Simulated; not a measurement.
## N_i (7-fold void) (−1) in a 120-atom cell of Be3N2 (P6_3/mmc)

Wanted: the geometry of N_i (7-fold void) at charge −1 in Be3N2 (P6_3/mmc), and the states that it brings. We take a cell of 120 host atoms with 1 N put in.

Program: an electronic-structure code. Level of theory: plane-wave PAW DFT, PBEsol; relaxation and single points of a defect supercell at fixed charge in a uniform background. Results are calculated unless marked as measured.

## Step 1: The starting structure

The cell holds 121 atoms: 72 Be and 49 N. Cell: a = 9.829 Å, b = 9.829 Å, c = 9.710 Å, α = 90.0°, β = 90.0°, γ = 120.0°. It derives from Be3N2 (space group P6_3/mmc). Nearest the centre at fractional (0.500, 0.667, 0.090): N121 at 0.00 Å, Be97 at 1.64 Å, Be91 at 1.64 Å, Be92 at 1.64 Å, Be33 at 1.64 Å, N51 at 1.86 Å, N110 at 1.86 Å, N109 at 1.86 Å. The cell carries charge −1.

Known beforehand: the electronic dielectric constant, (4.54, 4.54, 5.47), and the static one, (11.71, 11.71, 32.82), from a response run on this crystal (DFPT, PBEsol) at that run's own cell.

The cell's shortest repeat is 9.7 Å.

The total moment is held at 2 μB.

## Step 2: Relaxing the atoms, PBEsol

Random displacements of about 0.05 Å break the site symmetry at the start, so that the relaxation can reach a distorted minimum if there is one. Forces are taken at one point at (¼, ¼, ¼). The cell holds 1 electron more than the neutral one, with a uniform background that keeps it neutral on the whole. The moment is locked at 2 μB to get this spin state; other moments, where tried, are runs of their own.

qm1_M2.relax/input.yaml

```yaml
crystal:
  lattice:
    - [8.51188336, 4.91433815, 0.0]
    - [-8.51188336, 4.91433815, 0.0]
    - [0.0, 0.0, 9.71005664]
  atoms:
    - { symbol: Be, position: [0.0, 0.33333333, 0.07824696] }
    - { symbol: Be, position: [0.16666667, 0.16666667, 0.07824696] }
    - { symbol: Be, position: [0.33333333, 0.0, 0.07824696] }
    - { symbol: Be, position: [0.0, 0.16666667, 0.57824696] }
    - { symbol: Be, position: [0.16666667, 0.0, 0.57824696] }
    - { symbol: Be, position: [0.33333333, 0.33333333, 0.57824696] }
    - { symbol: Be, position: [0.0, 0.16666667, 0.92175304] }
    - { symbol: Be, position: [0.16666667, 0.0, 0.92175304] }
    - { symbol: Be, position: [0.33333333, 0.33333333, 0.92175304] }
    - { symbol: Be, position: [0.0, 0.33333333, 0.42175304] }
    - { symbol: Be, position: [0.16666667, 0.16666667, 0.42175304] }
    - { symbol: Be, position: [0.33333333, 0.0, 0.42175304] }
    - { symbol: Be, position: [0.0, 0.0, 0.25] }
    - { symbol: Be, position: [0.16666667, 0.33333333, 0.25] }
    - { symbol: Be, position: [0.33333333, 0.16666667, 0.25] }
    - { symbol: Be, position: [0.0, 0.0, 0.75] }
    - { symbol: Be, position: [0.16666667, 0.33333333, 0.75] }
    - { symbol: Be, position: [0.33333333, 0.16666667, 0.75] }
    - { symbol: "N", position: [0.0, 0.0, 0.0] }
    - { symbol: "N", position: [0.16666667, 0.33333333, 0.0] }
    - { symbol: "N", position: [0.33333333, 0.16666667, 0.0] }
    - { symbol: "N", position: [0.0, 0.0, 0.5] }
    - { symbol: "N", position: [0.16666667, 0.33333333, 0.5] }
    - { symbol: "N", position: [0.33333333, 0.16666667, 0.5] }
    - { symbol: "N", position: [0.0, 0.33333333, 0.25] }
    - { symbol: "N", position: [0.16666667, 0.16666667, 0.25] }
    - { symbol: "N", position: [0.33333333, 0.0, 0.25] }
    - { symbol: "N", position: [0.0, 0.16666667, 0.75] }
    - { symbol: "N", position: [0.16666667, 0.0, 0.75] }
    - { symbol: "N", position: [0.33333333, 0.33333333, 0.75] }
    - { symbol: Be, position: [0.0, 0.83333333, 0.07824696] }
    - { symbol: Be, position: [0.16666667, 0.66666667, 0.07824696] }
    - { symbol: Be, position: [0.33333333, 0.5, 0.07824696] }
    - { symbol: Be, position: [0.0, 0.66666667, 0.57824696] }
    - { symbol: Be, position: [0.16666667, 0.5, 0.57824696] }
    - { symbol: Be, position: [0.33333333, 0.83333333, 0.57824696] }
    - { symbol: Be, position: [0.0, 0.66666667, 0.92175304] }
    - { symbol: Be, position: [0.16666667, 0.5, 0.92175304] }
    - { symbol: Be, position: [0.33333333, 0.83333333, 0.92175304] }
    - { symbol: Be, position: [0.0, 0.83333333, 0.42175304] }
    - { symbol: Be, position: [0.16666667, 0.66666667, 0.42175304] }
    - { symbol: Be, position: [0.33333333, 0.5, 0.42175304] }
    - { symbol: Be, position: [0.0, 0.5, 0.25] }
    - { symbol: Be, position: [0.16666667, 0.83333333, 0.25] }
    - { symbol: Be, position: [0.33333333, 0.66666667, 0.25] }
    - { symbol: Be, position: [0.0, 0.5, 0.75] }
    - { symbol: Be, position: [0.16666667, 0.83333333, 0.75] }
    - { symbol: Be, position: [0.33333333, 0.66666667, 0.75] }
    - { symbol: "N", position: [0.0, 0.5, 0.0] }
    - { symbol: "N", position: [0.16666667, 0.83333333, 0.0] }
    - { symbol: "N", position: [0.33333333, 0.66666667, 0.0] }
    - { symbol: "N", position: [0.0, 0.5, 0.5] }
    - { symbol: "N", position: [0.16666667, 0.83333333, 0.5] }
    - { symbol: "N", position: [0.33333333, 0.66666667, 0.5] }
    - { symbol: "N", position: [0.0, 0.83333333, 0.25] }
    - { symbol: "N", position: [0.16666667, 0.66666667, 0.25] }
    - { symbol: "N", position: [0.33333333, 0.5, 0.25] }
    - { symbol: "N", position: [0.0, 0.66666667, 0.75] }
    - { symbol: "N", position: [0.16666667, 0.5, 0.75] }
    - { symbol: "N", position: [0.33333333, 0.83333333, 0.75] }
    - { symbol: Be, position: [0.5, 0.33333333, 0.07824696] }
    - { symbol: Be, position: [0.66666667, 0.16666667, 0.07824696] }
    - { symbol: Be, position: [0.83333333, 0.0, 0.07824696] }
    - { symbol: Be, position: [0.5, 0.16666667, 0.57824696] }
    - { symbol: Be, position: [0.66666667, 0.0, 0.57824696] }
    - { symbol: Be, position: [0.83333333, 0.33333333, 0.57824696] }
    - { symbol: Be, position: [0.5, 0.16666667, 0.92175304] }
    - { symbol: Be, position: [0.66666667, 0.0, 0.92175304] }
    - { symbol: Be, position: [0.83333333, 0.33333333, 0.92175304] }
    - { symbol: Be, position: [0.5, 0.33333333, 0.42175304] }
    - { symbol: Be, position: [0.66666667, 0.16666667, 0.42175304] }
    - { symbol: Be, position: [0.83333333, 0.0, 0.42175304] }
    - { symbol: Be, position: [0.5, 0.0, 0.25] }
    - { symbol: Be, position: [0.66666667, 0.33333333, 0.25] }
    - { symbol: Be, position: [0.83333333, 0.16666667, 0.25] }
    - { symbol: Be, position: [0.5, 0.0, 0.75] }
    - { symbol: Be, position: [0.66666667, 0.33333333, 0.75] }
    - { symbol: Be, position: [0.83333333, 0.16666667, 0.75] }
    - { symbol: "N", position: [0.5, 0.0, 0.0] }
    - { symbol: "N", position: [0.66666667, 0.33333333, 0.0] }
    - { symbol: "N", position: [0.83333333, 0.16666667, 0.0] }
    - { symbol: "N", position: [0.5, 0.0, 0.5] }
    - { symbol: "N", position: [0.66666667, 0.33333333, 0.5] }
    - { symbol: "N", position: [0.83333333, 0.16666667, 0.5] }
    - { symbol: "N", position: [0.5, 0.33333333, 0.25] }
    - { symbol: "N", position: [0.66666667, 0.16666667, 0.25] }
    - { symbol: "N", position: [0.83333333, 0.0, 0.25] }
    - { symbol: "N", position: [0.5, 0.16666667, 0.75] }
    - { symbol: "N", position: [0.66666667, 0.0, 0.75] }
    - { symbol: "N", position: [0.83333333, 0.33333333, 0.75] }
    - { symbol: Be, position: [0.5, 0.83333333, 0.07824696] }
    - { symbol: Be, position: [0.66666667, 0.66666667, 0.07824696] }
    - { symbol: Be, position: [0.83333333, 0.5, 0.07824696] }
    - { symbol: Be, position: [0.5, 0.66666667, 0.57824696] }
    - { symbol: Be, position: [0.66666667, 0.5, 0.57824696] }
    - { symbol: Be, position: [0.83333333, 0.83333333, 0.57824696] }
    - { symbol: Be, position: [0.5, 0.66666667, 0.92175304] }
    - { symbol: Be, position: [0.66666667, 0.5, 0.92175304] }
    - { symbol: Be, position: [0.83333333, 0.83333333, 0.92175304] }
    - { symbol: Be, position: [0.5, 0.83333333, 0.42175304] }
    - { symbol: Be, position: [0.66666667, 0.66666667, 0.42175304] }
    - { symbol: Be, position: [0.83333333, 0.5, 0.42175304] }
    - { symbol: Be, position: [0.5, 0.5, 0.25] }
    - { symbol: Be, position: [0.66666667, 0.83333333, 0.25] }
    - { symbol: Be, position: [0.83333333, 0.66666667, 0.25] }
    - { symbol: Be, position: [0.5, 0.5, 0.75] }
    - { symbol: Be, position: [0.66666667, 0.83333333, 0.75] }
    - { symbol: Be, position: [0.83333333, 0.66666667, 0.75] }
    - { symbol: "N", position: [0.5, 0.5, 0.0] }
    - { symbol: "N", position: [0.66666667, 0.83333333, 0.0] }
    - { symbol: "N", position: [0.83333333, 0.66666667, 0.0] }
    - { symbol: "N", position: [0.5, 0.5, 0.5] }
    - { symbol: "N", position: [0.66666667, 0.83333333, 0.5] }
    - { symbol: "N", position: [0.83333333, 0.66666667, 0.5] }
    - { symbol: "N", position: [0.5, 0.83333333, 0.25] }
    - { symbol: "N", position: [0.66666667, 0.66666667, 0.25] }
    - { symbol: "N", position: [0.83333333, 0.5, 0.25] }
    - { symbol: "N", position: [0.5, 0.66666667, 0.75] }
    - { symbol: "N", position: [0.66666667, 0.5, 0.75] }
    - { symbol: "N", position: [0.83333333, 0.83333333, 0.75] }
    - { symbol: "N", position: [0.5, 0.666667, 0.09025] }
  host:
    repeats: [2, 2, 1]
    atoms:
      - { symbol: Be, position: [0.0, 0.66666667, 0.07824696] }
      - { symbol: Be, position: [0.33333333, 0.33333333, 0.07824696] }
      # ... 28 more atoms of the perfect host
total_charge: -1
basis:
  ecutwfc: 420
  xc_grid: 2
hamiltonian:
  xc: pbesol
kpoints:
  mp_grid: { grid: [1, 1, 1], shift: [0.25, 0.25, 0.25] }
magnetization:
  spin_polarized: true
  initial_magnetization: 2
  spin_locking: { lock_magnetization: hard }
scf:
  occupations: { method: fixed }
  max_iter: 60
output:
  forces: true
  charged_corrections:
    epsilon: [4.54, 4.54, 5.47]
    static_epsilon: [11.71, 11.71, 32.82]
    defect_position: [0.5, 0.666667, 0.09025]
relax:
  f_tol: 0.02
  max_steps: 80
  random_displacement: { amplitude: 0.05, seed: 107 }
checkpoint:
  write: "../qm1_M2.relax.run"
  compress: false
  write_wavefunctions: true
  write_every: 100000
```

On the command line:

```console
$ dft run input.yaml --threads 4 --pin off --max-ram 7536MiB --backend cpu --events-out ev --progress --plain --runs-dir out
```

Numbers of over 12 decimals in the logs are rounded to 6 here.

The log of the run:

```text
[... repeated set-up lines and file paths are left out, and long positions are rounded to six places ...]
Engine: dft, aarch64-unknown-linux-gnu
Pseudopotentials: kind: paw
Pseudopotential: Be, paw, valence charge 2, recommended cutoff 420 eV (normal), Be.paw
Pseudopotential: N, paw, valence charge 5, recommended cutoff 420 eV (normal), N.paw
Functional definition: PBEsol
  exchange = pbesol_x
  correlation = pbesol_c
Crystal: 121 atoms, lattice volume = 812.349 Å³
Basis set: ecut = 420 eV, 15933 PW (Γ), exchange–correlation on 144×144×144 points (8 copies of the dense FFT grid, shifted against one another)
Bands: 317, of which v1, the nominal top of the filled ones, is band 195 counted from 1 (194 counted from 0)
Symmetry: 1 space group operations
k-points: 1
Non-local potential: Be, projectors of the file, l = 0: 2, l = 1: 2, l = 2: 1
Non-local potential: N, projectors of the file, l = 0: 2, l = 1: 2, l = 2: 1
PAW form: soft (Blöchl's): semilocal exchange-correlation on the pseudo side does not see the compensation charge
PAW frozen core: Be, regenerated for the run's functional, and the local potential with it (the file was generated under x = pbe(κ = 0.804, μ = 0.219515), c = pbe(β = 0.066725))
PAW frozen core: N, regenerated for the run's functional, and the local potential with it (the file was generated under x = pbe(κ = 0.804, μ = 0.219515), c = pbe(β = 0.066725))
PAW one-centre angular grid: Be, 110 points (default); XC on 64 Gauss nodes
PAW one-centre angular grid: N, 110 points (default); XC on 64 Gauss nodes
Initial density: superposition of atomic densities (chi_scale 0.1, normalization cell, long waves kept (reshape's long-wave potential 0.22 eV rms))
Starting moments: Σ|m| = 2 μB on 121 of 121 sites
Initial wavefunctions: pseudopotential atomic-orbital guess
Functional: x = pbesol(κ = 0.804, μ = 0.123457), c = pbesol(β = 0.046)
SCF iter   1: F=—  HF=-25200.022469 eV  |F-HF|=—  |Δ(HF+E_count)|=         —  Δρ=6.02e-2 (↑6.02e-2 ↓5.94e-2)  dr2=1.29e2  dr2_m=8.57e-1  M=2.000 μB ∫|m|=2.002 μB  β_m=0.30  ethr=3.10e-3  ⟨swp⟩=6.0  Hψ=2358  notcnv=0  defer=238
preconditioner: auto → Resta (q_TF=auto, 2.414 Å⁻¹)  ε∞=3.5  [insulator: Δε(μ)=0.241 eV  Ē_g=16.358 eV  n_scr=198 (ndim 8)  ℏωp=25.7 eV  f_vac=0.000  ε∞_Penn≈3.5]
spin=Collinear: Resta preconditioning applied to the charge; magnetization (m = ρ↑ − ρ↓) channel mixes plain (no charge-response kernel on spin).
SCF iter   2: F=—  HF=-25170.302537 eV  |F-HF|=—  |Δ(HF+E_count)|=    2.97e1  Δρ=3.18e-2 (↑3.18e-2 ↓3.16e-2)  dr2=3.55e1  dr2_m=4.24e-1  M=2.000 μB ∫|m|=2.005 μB  β_m=0.45  ethr=3.10e-3  ⟨swp⟩=2.0  Hψ=1046  notcnv=0  defer=235
SCF iter   3: F=—  HF=-25161.089219 eV  |F-HF|=—  |Δ(HF+E_count)|=    9.21e0  Δρ=1.25e-2 (↑1.24e-2 ↓1.25e-2)  dr2=2.98e0  dr2_m=6.72e-2  M=2.000 μB ∫|m|=2.028 μB  β_m=0.71  ethr=3.10e-3  ⟨swp⟩=2.5  Hψ=801  notcnv=0  defer=239
SCF iter   4: F=—  HF=-25160.688379 eV  |F-HF|=—  |Δ(HF+E_count)|=   4.01e-1  Δρ=4.66e-3 (↑2.05e-3 ↓4.66e-3)  dr2=3.16e-1  dr2_m=2.34e-2  M=2.000 μB ∫|m|=2.060 μB  β_m=0.60  ethr=7.65e-4  ⟨swp⟩=2.0  Hψ=657  notcnv=0  defer=240
SCF iter   5: F=—  HF=-25160.650890 eV  |F-HF|=—  |Δ(HF+E_count)|=   3.75e-2  Δρ=1.27e-3 (↑8.59e-4 ↓1.27e-3)  dr2=2.92e-2  dr2_m=1.45e-3  M=2.000 μB ∫|m|=2.062 μB  β_m=0.64  ethr=8.11e-5  ⟨swp⟩=2.5  Hψ=798  notcnv=0  defer=240
SCF iter   6: F=—  HF=-25160.653457 eV  |F-HF|=—  |Δ(HF+E_count)|=   2.57e-3  Δρ=5.32e-4 (↑3.95e-4 ↓5.32e-4)  dr2=4.78e-3  dr2_m=2.71e-4  M=2.000 μB ∫|m|=2.063 μB  β_m=0.68  ethr=7.48e-6  ⟨swp⟩=2.0  Hψ=749  notcnv=0  defer=240
SCF iter   7: F=—  HF=-25160.654021 eV  |F-HF|=—  |Δ(HF+E_count)|=   5.64e-4  Δρ=1.83e-4 (↑1.54e-4 ↓1.83e-4)  dr2=8.10e-4  dr2_m=8.80e-6  M=2.000 μB ∫|m|=2.064 μB  β_m=0.65  ethr=1.23e-6  ⟨swp⟩=2.0  Hψ=1026  notcnv=0  defer=240
SCF iter   8: F=—  HF=-25160.654020 eV  |F-HF|=—  |Δ(HF+E_count)|=   1.44e-6  Δρ=4.25e-5 (↑3.80e-5 ↓4.25e-5)  dr2=3.40e-5  dr2_m=1.33e-6  M=2.000 μB ∫|m|=2.064 μB  β_m=0.71  ethr=2.08e-7  ⟨swp⟩=2.0  Hψ=793  notcnv=0  defer=240
SCF iter   9: F=—  HF=-25160.654027 eV  |F-HF|=—  |Δ(HF+E_count)|=   6.93e-6  Δρ=2.01e-5 (↑1.51e-5 ↓2.01e-5)  dr2=8.47e-6  dr2_m=4.79e-7  M=2.000 μB ∫|m|=2.064 μB  β_m=0.69  ethr=2.56e-9  ⟨swp⟩=4.0  Hψ=1426  notcnv=0
SCF iter  10: F=-25160.654026 eV  HF=-25160.654026 eV  |F-HF|=3.84e-7  |Δ(HF+E_count)|=   3.57e-7  Δρ=8.90e-6 (↑3.72e-6 ↓8.90e-6)  dr2=7.83e-7  dr2_m=1.47e-7  M=2.000 μB ∫|m|=2.064 μB  ethr=2.17e-9  ⟨swp⟩=4.0  Hψ=1353  notcnv=0
SCF 1 converged in 10 iterations: F = -25160.654026 eV  dr2 = 7.83e-7
  greatest PAW one-centre occupation: 0.869 electrons in one spin orbital (limit 2), on the N atom at site 120 (counted from 0), in its partial waves of l = 0
relax step   1: F+E_penalty+E_count = -25160.65402581 eV  Δ(F+E_penalty+E_count) = +0.000e0 eV  max|allowed force component| = 5.721e0 eV/Å  Δτ_max = 0.0000 Å  (10 SCF iters, dr2 threshold 1.00e-5 eV, accepted)
[...]
relax step   2: F+E_penalty+E_count = -25164.63560048 eV  Δ(F+E_penalty+E_count) = -3.982e0 eV  max|allowed force component| = 3.886e0 eV/Å  Δτ_max = 0.1231 Å  (8 SCF iters, dr2 threshold 1.00e-4 eV, accepted)
[...]
relax step  11: F+E_penalty+E_count = -25168.28378470 eV  Δ(F+E_penalty+E_count) = +1.081e-1 eV  max|allowed force component| = 6.498e-1 eV/Å  Δτ_max = 0.1000 Å  (8 SCF iters, dr2 threshold 1.82e-6 eV, rejected (line search))
relax step  12: F+E_penalty+E_count = -25168.39621138 eV  Δ(F+E_penalty+E_count) = -4.359e-3 eV  max|allowed force component| = 5.761e-2 eV/Å  Δτ_max = 0.0310 Å  (9 SCF iters, accepted)
relax step  13: F+E_penalty+E_count = -25168.38627546 eV  Δ(F+E_penalty+E_count) = +9.936e-3 eV  max|allowed force component| = 2.873e-1 eV/Å  Δτ_max = 0.0354 Å  (6 SCF iters, dr2 threshold 6.69e-7 eV, rejected (line search))
relax step  14: F+E_penalty+E_count = -25168.39800637 eV  Δ(F+E_penalty+E_count) = -1.795e-3 eV  max|allowed force component| = 3.104e-2 eV/Å  Δτ_max = 0.0174 Å  (8 SCF iters, accepted)
relax step  15: F+E_penalty+E_count = -25168.39744184 eV  Δ(F+E_penalty+E_count) = +5.645e-4 eV  max|allowed force component| = 6.512e-2 eV/Å  Δτ_max = 0.0250 Å  (7 SCF iters, rejected (line search))
[...]
relax step  16: F+E_penalty+E_count = -25168.39899404 eV  Δ(F+E_penalty+E_count) = -9.877e-4 eV  max|allowed force component| = 1.662e-2 eV/Å  Δτ_max = 0.0122 Å  (7 SCF iters, accepted)
NSCF: frozen V_eff on 1 k-points
the band table was solved once a step of the walk had ended and its energy, with any forces and stress, was formed, with the checks that follow a solve (3349 applications of the Hamiltonian). They found nothing against the state; [...]
SCF converged after 7 iterations
Stability checked in part: among states of this total moment the steps that led to this state did not find it unstable. No probe was made; neither looks for a lower state of another moment (fixed_total_moment; see scf.lower_state_search)
Magnetization: 2.0000 μB (196.0000 up, 194.0000 down)
Absolute magnetization: 2.0855 μB (∫|ρ↑−ρ↓|, with the PAW one-centre terms)
Spin contamination: 0.0050 ħ² per cell (⟨S²⟩ above its minimum at these occupations)
Per-site moments (μB) at R_I (Å): [(0.000650009, 0.689826), (0.000334701, 0.687653), (0.000264029, 0.688101), [... 118 left out ...]
Free energy (F): -25168.398994 eV
Harris-Foulkes:  -25168.398994 eV  (|F-HF|=7.25e-9)
Internal energy: -25168.398994 eV  (E = F + TS)
E sigma→0 (E₀):  -25168.398994 eV
Fermi energy:    9.127763 (↑ 9.581205, ↓ 8.040388) eV
--- Per-component energies (eV) ---
  E_band       = 718.320488
  E_kinetic    = 8147.746744
  E_local      = -9937.342076  (includes V_loc(G=0)·N_el)
  E_nonlocal   = 2576.006221
  E_hartree    = 3165.109143
  E_xc         = -4413.503215
  E_vxc        = -5333.384649  (∫ρ·V_xc dr)
  E_paw        = -10147.051462  (= ΣΔE_a)
  E_vpaw       = -1064.928772  (= ΣTr[D̂ρ^β])
  E_aug_tail   = 0.004738  (compensation charges beyond the density's cutoff)
  E_ewald      = -14561.432186
  E_core_change = 2.063098  (= ΣΔE_core)
  E_smearing   = -0.000000  (= −TS)
  E_closure    = 0.000000  (closes the sum)
  E_deformation_potential = -18.821189  (in the stress; not in F)
  Σ components = -25168.398994   (vs F -25168.398994, Δ=0.00e0)
--- Forces (eV/Å), atoms counted from 1 ---
  atom   1  Be     0.00397352     0.00043390     0.00144210
  atom   2  Be    -0.00020079     0.00132595     0.00527630
  [... 30 atoms left out ...]
  atom  33  Be    -0.00269331    -0.00769544     0.00035521
  [... 11 atoms left out ...]
  atom  45  Be    -0.00374464    -0.00260396    -0.00007693
  [... 5 atoms left out ...]
  atom  51  N      0.01192113    -0.00402445     0.00252174
  [... 39 atoms left out ...]
  atom  91  Be     0.00185076     0.00405278     0.00311719
  atom  92  Be    -0.00222071     0.00220446    -0.00771640
  [... 4 atoms left out ...]
  atom  97  Be    -0.00519766    -0.01234370    -0.00433813
  [... 11 atoms left out ...]
  atom 109  N      0.00759693    -0.00012267     0.00429672
  atom 110  N      0.00472476     0.00659567     0.00338166
  [... 4 atoms left out ...]
  atom 115  N     -0.00022709     0.00806681     0.00187791
  [... 5 atoms left out ...]
  atom 121  N      0.01221653     0.01662455     0.00767135
  max |Σ_I F_I| component: 3.40e-5 eV/Å
--- Charged-cell corrections in eV (Makov–Payne, q = -1.000 e, ε = [11.710, 11.710, 32.820]) ---
  F (periodic)     = -25168.398994  (uncorrected; the corrections below are reported, never added to it)
  E_corr1          = +0.124288  (monopole, q²α_M/2ε̄L, of the cell on which ε is isotropic)
  F Makov-Payne    = -25168.274706  (F + E_corr1; no measured alignment; for a localised charge, not one spread in a band: unchecked)
  no potential alignment in this run, which stands beside a crystal: run the host's input off dft write-host-input, and read the two finished runs by dft place-levels (neither reads a slab, a wire or a sheet, whose cell leaves a vacuum)
--- Band table (eV) ---
  k-point 0 ↑: bands = ["-8.6932", "-8.1260", "-7.9014", "-7.8555", [... 309 left out ...] "19.6920", "19.7377", "19.7822", "19.8054"]
  k-point 0 ↓: bands = ["-8.2819", "-8.0543", "-7.8836", "-7.8334", [... 309 left out ...] "19.7064", "19.7512", "19.7919", "19.8176"]
--- Relaxed structure (16 steps of the walk, 12 accepted, 0 SCFs on fresh bases) ---
  F+E_penalty+E_count = -25168.39899404 eV   max|allowed force component| = 1.662e-2 eV/Å
  atoms:
    - { symbol: Be, position: [-0.003543, 0.332260, 0.077746] }
    - { symbol: Be, position: [0.167691, 0.168342, 0.077897] }
    [... 30 atoms left out ...]
    - { symbol: Be, position: [0.311545, 0.513845, 0.086184] }
    [... 11 atoms left out ...]
    - { symbol: Be, position: [0.330663, 0.669428, 0.279909] }
    [... 5 atoms left out ...]
    - { symbol: N, position: [0.316084, 0.667922, -0.013613] }
    [... 39 atoms left out ...]
    - { symbol: Be, position: [0.496684, 0.775944, 0.088640] }
    - { symbol: Be, position: [0.689264, 0.690439, 0.100850] }
    [... 4 atoms left out ...]
    - { symbol: Be, position: [0.504092, 0.642396, 0.918514] }
    [... 11 atoms left out ...]
    - { symbol: N, position: [0.498912, 0.461056, -0.056808] }
    - { symbol: N, position: [0.676509, 0.843787, -0.012847] }
    [... 4 atoms left out ...]
    - { symbol: N, position: [0.500959, 0.831053, 0.252264] }
    [... 5 atoms left out ...]
    - { symbol: N, position: [0.501055, 0.601583, 0.090112] }
```

Run time: 5.9 min. Hardware: 4 threads of Arm Neoverse V2, shared host; peak memory 3 GiB; 23 min of CPU time.

(Part 1 of 2 ends here.)

[Logs are printed without paths, hosts, clocks, repeated set-up lines and the standing remarks that a program may print on its own settings, such as how far it seeks lower states.]

[Hosts, paths, dates, database ids (printed as entryN), source tags and the programs' standing remarks are cut or masked in the printed files.]

[A defect's name tells the site on which it was built; relaxed atoms can leave that site.]

[For some hosts the program warned that the k-mesh of the response run may be too coarse for force constants and the static dielectric constant; such warnings are not shown here.]
